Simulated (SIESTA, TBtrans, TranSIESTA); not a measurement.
# Green-function transport: 1,9-nonanediamine between adatoms on two Au(111) faces, 3 x 3 cell (partly relaxed at zero bias, lead layers held), part 2 of 3

The experiment to be met: conductance 6.2e-6 G₀ at 300 K (scanning-tunnelling-microscope break junction, peak of the conductance histogram; Amine-Linked Single Molecule Circuits: Systematic Trends Across Molecular Families (2008), arxiv:0803.0582). Which level of theory is enough for the transmission of 1,9-nonanediamine between adatoms on two Au(111) faces, 3 x 3 cell (partly relaxed at zero bias, lead layers held)? The current runs along the third cell vector; the first and last atoms are layers of the leads.

SIESTA 5.4.2, TBtrans 5.4.2 and TranSIESTA 5.4.2; PBE, numerical atomic orbitals (DZP, SZP on the leads), PseudoDojo norm-conserving files converted to PSML; other levels are named step by step (the session's first sound run).

So far. Step 2 (Relaxation with the leads held): The path lists 10 of the run's 31 geometries, picked evenly, with step numbers rebuilt afterwards that can be off by one. Step 3 (One principal layer of the lead): SIESTA lists orbital radii in bohr. The longest on the lead's atoms, 6.13 bohr, is 3.24 Å, so two such orbitals overlap up to 6.49 Å; the nearest atoms of layers two apart are 9.78 Å apart. The projectors of the pseudopotentials let the Hamiltonian reach a little farther than the overlap.

### 4. The junction at zero bias, 107 atoms, case PBE, DZP, SZP on leads, periodic

This step: PBE, numerical atomic orbitals (DZP, SZP on the leads), PseudoDojo norm-conserving files converted to PSML; periodic run of the junction (SIESTA 5.4.2).

System of this step: 1,9-nonanediamine between adatoms on two Au(111) faces, 3 x 3 cell as built, then partly relaxed. The cell holds 107 atoms: 74 Au, 22 H, 2 N and 9 C. Cell: a = 8.846 Å, b = 8.846 Å, c = 36.289 Å, α = 90.0°, β = 90.0°, γ = 60.0°. Regions: left electrode layer, 27 atoms (27 Au); scattering region, 53 atoms (20 Au, 22 H, 2 N and 9 C); right electrode layer, 27 atoms (27 Au). The structure's axis is c.

The junction runs as a periodic cell, and its Hamiltonian is saved for the transmission.

Input file DEV.fdf:

```
SystemLabel DEV
NumberOfAtoms 107
NumberOfSpecies 4
%block ChemicalSpeciesLabel
  1 79 Au
  2 1 H
  3 7 N
  4 6 C
%endblock ChemicalSpeciesLabel
LatticeConstant 1.0 Ang
%block LatticeVectors
  8.845906 0.000000 0.000000
  4.422953 7.660779 0.000000
  0.000000 0.000000 36.289205
%endblock LatticeVectors
AtomicCoordinatesFormat Ang
%block AtomicCoordinatesAndAtomicSpecies
  0.000000 0.000000 1.203775 1
  1.474318 2.553593 1.203775 1
  2.948635 5.107186 1.203775 1
  2.948635 0.000000 1.203775 1
  4.422953 2.553593 1.203775 1
  5.897271 5.107186 1.203775 1
  5.897271 0.000000 1.203775 1
  7.371588 2.553593 1.203775 1
  8.845906 5.107186 1.203775 1
  1.474318 0.851198 3.611326 1
  2.948635 3.404791 3.611326 1
  4.422953 5.958384 3.611326 1
  4.422953 0.851198 3.611326 1
  5.897271 3.404791 3.611326 1
  7.371588 5.958384 3.611326 1
  7.371588 0.851198 3.611326 1
  8.845906 3.404791 3.611326 1
  10.320223 5.958384 3.611326 1
  2.948635 1.702395 6.018877 1
  4.422953 4.255988 6.018877 1
  5.897271 6.809581 6.018877 1
  5.897271 1.702395 6.018877 1
  7.371588 4.255988 6.018877 1
  8.845906 6.809581 6.018877 1
  8.845906 1.702395 6.018877 1
  10.320223 4.255988 6.018877 1
  11.794541 6.809581 6.018877 1
  4.326565 2.380602 8.168074 1
  6.712777 3.257223 7.605425 2
  6.954916 1.712927 8.193015 2
[... 71 atom lines left out ...]
  5.897271 1.702395 35.085429 1
  7.371588 4.255988 35.085429 1
  8.845906 6.809581 35.085429 1
  8.845906 1.702395 35.085429 1
  10.320223 4.255988 35.085429 1
  11.794541 6.809581 35.085429 1
%endblock AtomicCoordinatesAndAtomicSpecies
XC.Functional GGA
XC.Authors PBE
PAO.BasisSize DZP
PAO.EnergyShift 0.01 Ry
PAO.SplitNorm 0.15
Mesh.Cutoff 250 Ry
ElectronicTemperature 300 K
Spin non-polarized
MaxSCFIterations 200
SCF.MustConverge true
SCF.DM.Tolerance 0.0001
SCF.H.Tolerance 0.001 eV
SCF.Mixer.Method Pulay
SCF.Mixer.Weight 0.05
SCF.Mixer.History 10
WriteMullikenPop 1
%block PAO.BasisSizes
  Au SZP
%endblock PAO.BasisSizes
%block kgrid.MonkhorstPack
  3 0 0 0.0
  0 3 0 0.0
  0 0 1 0.0
%endblock kgrid.MonkhorstPack
%block TS.Elecs
  Left
  Right
%endblock TS.Elecs
%block TS.Elec.Left
  HS ELEC.TSHS
  chemical-potential Left
  semi-inf-direction -A3
  electrode-position 1
  bulk false
  Eta 0.0001 eV
  Out-of-core true
  tbt.Out-of-core false
%endblock TS.Elec.Left
%block TS.Elec.Right
  HS ELEC.TSHS
  chemical-potential Right
  semi-inf-direction +A3
  electrode-position end -1
  bulk false
  Eta 0.0001 eV
  Out-of-core true
  tbt.Out-of-core false
%endblock TS.Elec.Right
%block TS.ChemPots
  Left
  Right
%endblock TS.ChemPots
%block TS.ChemPot.Left
  mu V/2
  contour.eq
    begin
      C-Left
      T-Left
    end
%endblock TS.ChemPot.Left
%block TS.Contour.C-Left
  part circle
  from -130.0 eV + V/2 to -10 kT + V/2
  points 40
  method g-legendre
%endblock TS.Contour.C-Left
%block TS.Contour.T-Left
  part tail
  from prev to inf
  points 10
  method g-fermi
%endblock TS.Contour.T-Left
%block TS.ChemPot.Right
  mu -V/2
  contour.eq
    begin
      C-Right
      T-Right
    end
%endblock TS.ChemPot.Right
%block TS.Contour.C-Right
  part circle
  from -130.0 eV - V/2 to -10 kT - V/2
  points 40
  method g-legendre
%endblock TS.Contour.C-Right
%block TS.Contour.T-Right
  part tail
  from prev to inf
  points 10
  method g-fermi
%endblock TS.Contour.T-Right
TS.Elecs.Neglect.Principal true
TS.Contours.Eq.Pole 2.5 eV
%block TS.Contours.nEq
  neq
%endblock TS.Contours.nEq
%block TS.Contour.nEq.neq
  part line
  from -|V|/2 - 5 kT to |V|/2 + 5 kT
  delta 0.02 eV
  method mid-rule
%endblock TS.Contour.nEq.neq
SaveElectrostaticPotential true
DM.UseSaveDM true
SolutionMethod diagon
TS.HS.Save true
```

Started as:

```console
$ OMP_NUM_THREADS=1 mpirun -n 8 siesta DEV.fdf > periodic.scf0.out
```

What it wrote:

```text
[set-up: chosen lines alone; mixer, timer, moment and ruler lines and repeats of a warning are left out throughout]
                           *  WELCOME TO SIESTA  *
reinit: Reading from file DEV.fdf
reinit: System Label: DEV
Semicore shell(s) with  8 electrons included in the valence for Au
# WARNING: This information might be incomplete!
siesta: System type = bulk
initatomlists: Number of atoms, orbitals, and projectors:    107  1215  2048
redata: Spin configuration                          = none
redata: Mesh Cutoff                                 =   250.0000 Ry
redata: Max. number of SCF Iter                     =      200
Total number of electrons:  1474.000000
siesta: k-grid: Number of k-points = 5
Attempting to read DM from file... Failed...
InitMesh: MESH = 80 x 80 x 360 = 2304000
InitMesh: Mesh cutoff (required, used) =   250.000   271.989 Ry
[...]
iscf     Eharris(eV)        E_KS(eV)     FreeEng(eV)     dDmax    Ef(eV) dHmax(eV)
   scf:    1  -299220.846944  -300134.368492  -300134.494299  1.761581  0.149366 69.392788
   scf:    2  -296860.140656  -299596.701178  -299596.785420  1.022647 -0.968058114.569067
   scf:    3  -299729.150755  -300427.117753  -300427.213353  0.805042 -0.760971 48.953341
   scf:    4  -300531.914141  -300552.929001  -300552.998002  0.082212 -0.860374 28.888251
   scf:    5  -300630.505848  -300598.731372  -300598.804286  0.114472 -1.176604 16.616125
   scf:    6  -300666.118260  -300648.587242  -300648.639789  0.293149 -2.019205  8.826256
   scf:    7  -300675.315962  -300663.807179  -300663.855703  0.064155 -2.213916  5.361909
   scf:    8  -300670.639036  -300669.566978  -300669.611203  0.055147 -2.327456  4.173398
   scf:    9  -300671.793574  -300671.601188  -300671.640247  0.024148 -2.379044  1.730870
   scf:   10  -300671.468271  -300671.636941  -300671.674996  0.012077 -2.316420  1.660094
   scf:   11  -300670.887710  -300671.652511  -300671.694296  0.009125 -2.269648  1.443401
   scf:   12  -300670.565214  -300671.596467  -300671.635223  0.012412 -2.218155  1.853262
   scf:   13  -300671.975597  -300671.824981  -300671.864985  0.004036 -2.202592  0.918770
   scf:   14  -300671.922705  -300671.897947  -300671.938488  0.002694 -2.202748  0.244288
   scf:   15  -300671.898561  -300671.901741  -300671.942679  0.003106 -2.183816  0.124426
   scf:   16  -300671.901645  -300671.902678  -300671.943669  0.001268 -2.177108  0.083651
   scf:   17  -300671.901272  -300671.903059  -300671.943905  0.000413 -2.176605  0.093142
   scf:   18  -300671.903938  -300671.903686  -300671.944604  0.000877 -2.172360  0.019355
   scf:   19  -300671.903698  -300671.903705  -300671.944645  0.000089 -2.171793  0.005286
   scf:   20  -300671.903732  -300671.903720  -300671.944661  0.000180 -2.171287  0.003576
   scf:   21  -300671.903723  -300671.903722  -300671.944673  0.000096 -2.171063  0.002297
   scf:   22  -300671.903717  -300671.903720  -300671.944678  0.000057 -2.170991  0.001578
   scf:   23  -300671.903715  -300671.903717  -300671.944679  0.000030 -2.170946  0.001440
   scf:   24  -300671.903713  -300671.903715  -300671.944681  0.000056 -2.170880  0.000863
SCF Convergence by DM+H criterion
max |DM_out - DM_in|         :     0.0000555102
max |H_out - H_in|      (eV) :     0.0008633303
SCF cycle converged after 24 iterations
[...]
siesta: E_KS(eV) =          -300671.9037
[...]
Max    2.264636    constrained
[...]
[... cut ...]
[...]
siesta: Final energy (eV):
siesta:  Band Struct. =  -48157.704996
siesta:       Kinetic =   86954.679754
siesta:       Hartree = 1501208.340753
siesta:         Edftu =       0.000000
siesta:       Eso     =       0.000000
siesta:    Ext. field =       0.000000
siesta:         Exch. =  -50145.578657
siesta:         Corr. =   -3116.882789
siesta:     Bulk bias =       0.000000
siesta:   Exch.-corr. =  -53262.461446
siesta:  Ion-electron =-3098953.820538
siesta:       Ion-ion = 1263381.357761
siesta:       Ekinion =       0.000000
siesta: D3 dispersion =       0.000000
siesta:         Total = -300671.903715
siesta:         Fermi =      -2.170880
[...]
WARNING: BASIS_ENTHALPY and BASIS_HARRIS_ENTHALPY files are deprecated. They will be removed in future releases.
[...]
dhscf: Vacuum level (max, mean) =    1.299180    0.418510 eV
[...]
Job completed
Job completed
```

The job ended after 2.6 min (8 MPI ranks of Arm Neoverse V2, shared host; peak memory 2.2 GiB).

Numbers from this step:

| Item | Value |
| --- | --- |
| free energy | -300671.9447 eV |
| Fermi energy | -2.171 eV |
| orbitals | 1215 |

This run is periodic; the leads' self-energies come in only at the next step. The largest force on an atom between the electrode layers is 2.3 eV/Å.

### 5. T(E) at 0 V, 107 atoms, case PBE, DZP, SZP on leads, periodic

This step: PBE, numerical atomic orbitals (DZP, SZP on the leads), PseudoDojo norm-conserving files converted to PSML; Hamiltonian of the periodic cell between leads' self-energies (TBtrans 5.4.2).

With the Hamiltonian fixed, the transmission follows on an energy grid along the real axis; no further self-consistency is needed.

Input file TBT.fdf:

```
TS.Voltage 0 eV
TBT.HS DEV.TSHS
%block TBT.k
  4 0 0 0.0
  0 4 0 0.0
  0 0 1 0.0
%endblock TBT.k
%block TBT.Contour.line
  from -0.62 eV to 0.62 eV
  delta 0.04 eV
  method mid-rule
%endblock TBT.Contour.line
TBT.T.Bulk true
TBT.DOS.Gf true
TBT.T.Eig 3
TBT.Elecs.Eta 0.0001 eV
%include DEV.fdf
```

Started as:

```console
$ OMP_NUM_THREADS=1 mpirun -n 8 tbtrans TBT.fdf > periodic.tbt0.out
```

What it wrote:

```text
[set-up: chosen lines alone; mixer, timer, moment and ruler lines and repeats of a warning are left out throughout]
                           *  WELCOME TO TBtrans  *
reinit: Reading from file TBT.fdf
reinit: System Label: DEV
tbt: Number of transport k-points = 10
tbt: Electronic temperature (reference)             =  300.0000 K
tbt: No applied bias
tbt:           >> Electrodes <<
tbt: >> Left
tbt:   Chemical shift                               =    0.000000 eV
tbt:   Electronic temperature                       =  300.000000 K
tbt:   Electrode self-energy imaginary Eta          =  0.1000E-03 eV
tbt: >> Right
tbt:   Chemical shift                               =    0.000000 eV
tbt:   Electronic temperature                       =  300.000000 K
tbt:   Electrode self-energy imaginary Eta          =  0.1000E-03 eV
ts:              >> TBtrans contour <<
 Left principal cell is perfect!
 Right principal cell is perfect!
Region (53): [A]-device
  [ 28 -- 80 ]
  [ 1 -- 27 ]
  [ 28 -- 37 ]
  [ 81 -- 107 ]
  [ 63 -- 80 ]
Region (5): [TRI] device region
tbt: [memory] sum of electrode and sparse: 29.831 MB
tbt: Estimated file size of DEV.TBT.nc: 1.457 MB
[...]
Currents (ensure entire Fermi function window):
Left -> Right, V [V] / I [A]:  0.00000     V /  0.00000     A
Left -> Right, V [V] / P [W]:  0.00000     V /  0.00000     W
```

Run time: 2.8 min. Hardware: 8 MPI ranks; peak memory 0.8 GiB.

Numbers from this step:

```yaml
transmission_at_the_fermi_level: 8.36e-6
open_channels_of_the_lead: 7.685
conductance: 8.55e-6 G₀
thermopower: -7.483 μV/K
```

One spin. The transmission by energy, zero at the Fermi level:

```tsv
energy (eV)	transmission
-0.600	8.8e-6
-0.560	9.0e-6
-0.520	9.3e-6
-0.480	9.4e-6
-0.440	9.4e-6
-0.400	9.1e-6
-0.360	8.8e-6
-0.320	8.6e-6
-0.280	8.4e-6
-0.240	8.4e-6
-0.200	8.3e-6
-0.160	8.3e-6
-0.120	8.3e-6
-0.080	8.3e-6
-0.040	8.3e-6
0.000	8.4e-6
0.040	8.4e-6
0.080	9.9e-6
0.120	1.2e-5
0.160	1.2e-5
0.200	1.1e-5
0.240	9.5e-6
0.280	8.3e-6
0.320	7.5e-6
0.360	7.0e-6
0.400	6.7e-6
0.440	6.5e-6
0.480	6.4e-6
0.520	6.3e-6
0.560	6.3e-6
0.600	6.3e-6
```

At the mean Fermi level; k in fractions of b1, b2. Transmission by k:

```tsv
k1	k2	weight	t
-0.25	-1.09e-17	0.125	8.17e-6
0	0	0.0625	3.33e-6
0.5	2.17e-17	0.0625	9.16e-6
-0.25	0.25	0.125	7.65e-6
0	0.25	0.125	7.85e-6
0.25	0.25	0.125	9.02e-6
0.5	0.25	0.125	8.60e-6
-0.25	0.5	0.125	9.16e-6
0	0.5	0.0625	1.02e-5
0.5	0.5	0.0625	1.02e-5
```

One spin. Open channels of the lead against energy, zero at the Fermi level:

```tsv
energy (eV)	open channels of the lead
-0.600	5.81
-0.560	6.56
-0.520	6.56
-0.480	6.56
-0.440	7.67
-0.400	7.68
-0.360	7.68
-0.320	7.68
-0.280	7.68
-0.240	7.68
-0.200	7.68
-0.160	7.69
-0.120	7.69
-0.080	7.69
-0.040	7.69
0.000	7.69
0.040	7.68
0.080	7.31
0.120	7.31
0.160	7.31
0.200	7.31
0.240	7.31
0.280	7.31
0.320	7.31
0.360	7.31
0.400	7.31
0.440	7.31
0.480	7.31
0.520	7.31
0.560	7.31
0.600	7.31
```

Eigenchannel transmission against energy, zero at the Fermi level:

```tsv
energy (eV)	channel 1	channel 2
-0.600	8.8e-6	2.2e-9
-0.560	9.0e-6	2.5e-9
-0.520	9.3e-6	2.5e-9
-0.480	9.4e-6	2.5e-9
-0.440	9.4e-6	2.6e-9
-0.400	9.1e-6	2.7e-9
-0.360	8.8e-6	2.9e-9
-0.320	8.6e-6	3.2e-9
-0.280	8.4e-6	3.5e-9
-0.240	8.4e-6	3.9e-9
-0.200	8.3e-6	4.4e-9
-0.160	8.3e-6	4.9e-9
-0.120	8.3e-6	5.5e-9
-0.080	8.3e-6	6.2e-9
-0.040	8.3e-6	7.0e-9
0.000	8.4e-6	8.1e-9
0.040	8.4e-6	9.7e-9
0.080	9.9e-6	1.2e-8
0.120	1.2e-5	1.0e-8
0.160	1.2e-5	8.2e-9
0.200	1.1e-5	7.3e-9
0.240	9.5e-6	7.1e-9
0.280	8.3e-6	7.3e-9
0.320	7.5e-6	7.6e-9
0.360	7.0e-6	8.2e-9
0.400	6.7e-6	9.0e-9
0.440	6.5e-6	9.8e-9
0.480	6.3e-6	1.1e-8
0.520	6.3e-6	1.2e-8
0.560	6.3e-6	1.3e-8
0.600	6.3e-6	1.4e-8
```

The conductance is 8.6e-6 G0. At the Fermi level one eigenchannel carries it, with T = 8.4e-6 (means over the transverse mesh). The thermopower is negative, since T(E) rises through the Fermi level. By hand: With G0 = 2e²/h = 77.48 µS, G = 8.6e-6 × 77.48 µS = 6.6e-4 µS, a resistance of 1.51 GΩ a cell.

### 6. The junction at zero bias, 43 atoms

This step: PBE, numerical atomic orbitals (DZP), PseudoDojo norm-conserving files converted to PSML; open system by non-equilibrium Green functions (TranSIESTA 5.4.2).

System of this step: 1,9-nonanediamine between two Au chains. The cell holds 43 atoms: 10 Au, 22 H, 2 N and 9 C. Its edges and angles: a = 12.491 Å, b = 10.471 Å, c = 38.503 Å, α = 90.0°, β = 90.0°, γ = 90.0°. Regions: left electrode layer, 3 atoms (3 Au); scattering region, 37 atoms (4 Au, 22 H, 2 N and 9 C); right electrode layer, 3 atoms (3 Au). Vacuum lies along a and b. The structure's axis is c.

Changed here: leads gold chains, as built. Chains are far cheaper leads than surfaces, but their narrow bands differ. The electrode was run again at this level first.

Input file DEV.fdf:

```
SystemLabel DEV
NumberOfAtoms 43
NumberOfSpecies 4
%block ChemicalSpeciesLabel
  1 79 Au
  2 1 H
  3 7 N
  4 6 C
%endblock ChemicalSpeciesLabel
LatticeConstant 1.0 Ang
%block LatticeVectors
  12.490938 0.000000 0.000000
  0.000000 10.471244 0.000000
  0.000000 0.000000 38.502759
%endblock LatticeVectors
AtomicCoordinatesFormat Ang
%block AtomicCoordinatesAndAtomicSpecies
  6.245469 5.235622 1.300000 1
  6.245469 5.235622 3.900000 1
  6.245469 5.235622 6.500000 1
  6.245469 5.235622 9.100000 1
  6.245469 5.235622 11.700000 1
  8.426673 4.416109 11.885268 2
  7.550240 3.250000 12.614304 2
  7.738218 4.251735 12.618568 3
  8.529255 5.711858 13.886588 2
  8.301061 4.640827 13.906098 4
  9.240938 4.102076 14.069175 2
  6.371003 4.867032 14.852574 2
  7.313672 4.334207 15.030806 4
  7.081305 3.261731 15.040286 2
  8.112718 5.815658 16.385549 2
  7.880872 4.743630 16.391742 4
  8.821934 4.210130 16.572885 2
  5.953106 4.973114 17.339086 2
  6.894118 4.439591 17.520309 4
  6.662098 3.367623 17.526580 2
  7.693916 5.920721 18.874192 2
  7.461240 4.848893 18.880627 4
  8.401875 4.314823 19.062189 2
  5.533478 5.080183 19.827461 2
  6.473967 4.545829 20.008942 4
  6.240995 3.474067 20.015194 2
  7.274615 6.026390 21.362971 2
  7.041214 4.954703 21.369379 4
  7.981446 4.419903 21.550995 2
  5.113369 5.187308 22.313891 2
  6.053522 4.652313 22.498247 4
  5.819625 3.580222 22.501351 2
  6.624294 5.061446 23.855748 4
  6.853884 6.132444 23.863774 2
  7.559492 4.525711 24.051214 2
  4.803413 5.260906 24.754233 2
  5.452150 3.778877 24.925458 2
  5.680783 4.772369 24.930160 3
  6.245469 5.235622 26.802759 1
  6.245469 5.235622 29.402759 1
  6.245469 5.235622 32.002759 1
  6.245469 5.235622 34.602759 1
  6.245469 5.235622 37.202759 1
%endblock AtomicCoordinatesAndAtomicSpecies
XC.Functional GGA
XC.Authors PBE
PAO.BasisSize DZP
PAO.EnergyShift 0.01 Ry
PAO.SplitNorm 0.15
Mesh.Cutoff 300 Ry
ElectronicTemperature 300 K
Spin non-polarized
MaxSCFIterations 200
SCF.MustConverge true
SCF.DM.Tolerance 0.002
SCF.H.Tolerance 0.03 eV
TS.SCF.DM.Tolerance 0.0001
TS.SCF.H.Tolerance 2.205e-04 Ry
SCF.Mixer.Method Pulay
SCF.Mixer.Weight 0.1
SCF.Mixer.History 10
WriteMullikenPop 1
%block kgrid.MonkhorstPack
  1 0 0 0.0
  0 1 0 0.0
  0 0 4 0.0
%endblock kgrid.MonkhorstPack
%block TS.Elecs
  Left
  Right
%endblock TS.Elecs
%block TS.Elec.Left
  HS ELEC.TSHS
  DM-init bulk
  chemical-potential Left
  semi-inf-direction -A3
  electrode-position 1
  bulk true
  Eta 0.0001 eV
  Out-of-core true
  tbt.Out-of-core false
%endblock TS.Elec.Left
%block TS.Elec.Right
  HS ELEC.TSHS
  DM-init bulk
  chemical-potential Right
  semi-inf-direction +A3
  electrode-position end -1
  bulk true
  Eta 0.0001 eV
  Out-of-core true
  tbt.Out-of-core false
%endblock TS.Elec.Right
%block TS.ChemPots
  Left
  Right
%endblock TS.ChemPots
%block TS.ChemPot.Left
  mu V/2
  contour.eq
    begin
      C-Left
      T-Left
    end
%endblock TS.ChemPot.Left
%block TS.Contour.C-Left
  part circle
  from -130.0 eV + V/2 to -10 kT + V/2
  points 40
  method g-legendre
%endblock TS.Contour.C-Left
%block TS.Contour.T-Left
  part tail
  from prev to inf
  points 10
  method g-fermi
%endblock TS.Contour.T-Left
%block TS.ChemPot.Right
  mu -V/2
  contour.eq
    begin
      C-Right
      T-Right
    end
%endblock TS.ChemPot.Right
%block TS.Contour.C-Right
  part circle
  from -130.0 eV - V/2 to -10 kT - V/2
  points 40
  method g-legendre
%endblock TS.Contour.C-Right
%block TS.Contour.T-Right
  part tail
  from prev to inf
  points 10
  method g-fermi
%endblock TS.Contour.T-Right
TS.Elecs.Neglect.Principal true
TS.Contours.Eq.Pole 2.5 eV
%block TS.Contours.nEq
  neq
%endblock TS.Contours.nEq
%block TS.Contour.nEq.neq
  part line
  from -|V|/2 - 5 kT to |V|/2 + 5 kT
  delta 0.02 eV
  method mid-rule
%endblock TS.Contour.nEq.neq
SaveElectrostaticPotential true
DM.UseSaveDM true
SolutionMethod transiesta
TS.Voltage 0 eV
TS.SCF.dQ.Converge false
TS.Contours.nEq.Eta 0.005 eV
```

Started as:

```console
$ OMP_NUM_THREADS=1 mpirun -n 8 siesta DEV.fdf > chain.scf0.out
```

What it wrote:

```text
[...]
initatomlists: Number of atoms, orbitals, and projectors:     43   443   448
siesta: k-grid: Number of k-points = 3
ts: Voltage                                         =    0.0000 Volts
Attempting to read DM, EDM from TSDE file... Failed...
Attempting to read DM from file... Failed...
InitMesh: MESH = 144 x 120 x 432 = 7464960
[...]
iscf     Eharris(eV)        E_KS(eV)     FreeEng(eV)     dDmax    Ef(eV) dHmax(eV)
[...]
ts-scf:   10   -50070.950733   -50070.974976   -50070.974976  0.001863 -4.975180  0.021050
ts-q:   143.272    56.557     0.443    56.557     0.419 -0.309E+00
ts-scf:   11   -50070.988021   -50070.980779   -50070.980779  0.000932 -4.975180  0.001928
ts-q:   143.272    56.557     0.443    56.557     0.419 -0.309E+00
ts-scf:   12   -50070.980622   -50070.980726   -50070.980726  0.000150 -4.975180  0.001133
ts-q:   143.272    56.557     0.443    56.557     0.419 -0.310E+00
ts-scf:   13   -50070.979027   -50070.979973   -50070.979973  0.000092 -4.975180  0.002093
[...]
SCF Convergence by DM+H criterion
max |DM_out - DM_in|         :     0.0000920272
max |H_out - H_in|      (eV) :     0.0020930306
     Q(TS) - Q(dev)          :    -0.3096013984
SCF cycle converged after 13 iterations
Total charge                  [Q]  :    257.69040
Excess charge                [dQ]  : -3.09601E-01
siesta:         Total =  -42678.459042
siesta:         Fermi =      -4.975180
dhscf: Vacuum level (max, mean) =    0.083591   -0.851902 eV
Job completed
```

The job ended after 24 s (8 MPI ranks; peak memory 2.4 GiB).

The run finished with changed settings (leads = "gold chains, as built"); it serves as a test.

The cycle met its tolerances with 0.31 electrons missing, so this case is not a sound solution and its transmission is not used. The charge balance is the check that shows it.

(Continued in part 3 of 3.)

[Logs are printed without paths, hosts, clocks, repeated set-up lines and the standing remarks that a program may print on its own settings, such as how far it seeks lower states.]

[Hosts, paths, dates, database ids (printed as entryN), source tags and the programs' standing remarks are cut or masked in the printed files.]

[The hand estimate by Mott's formula is printed only where it lies within 25 % of the full integral.]
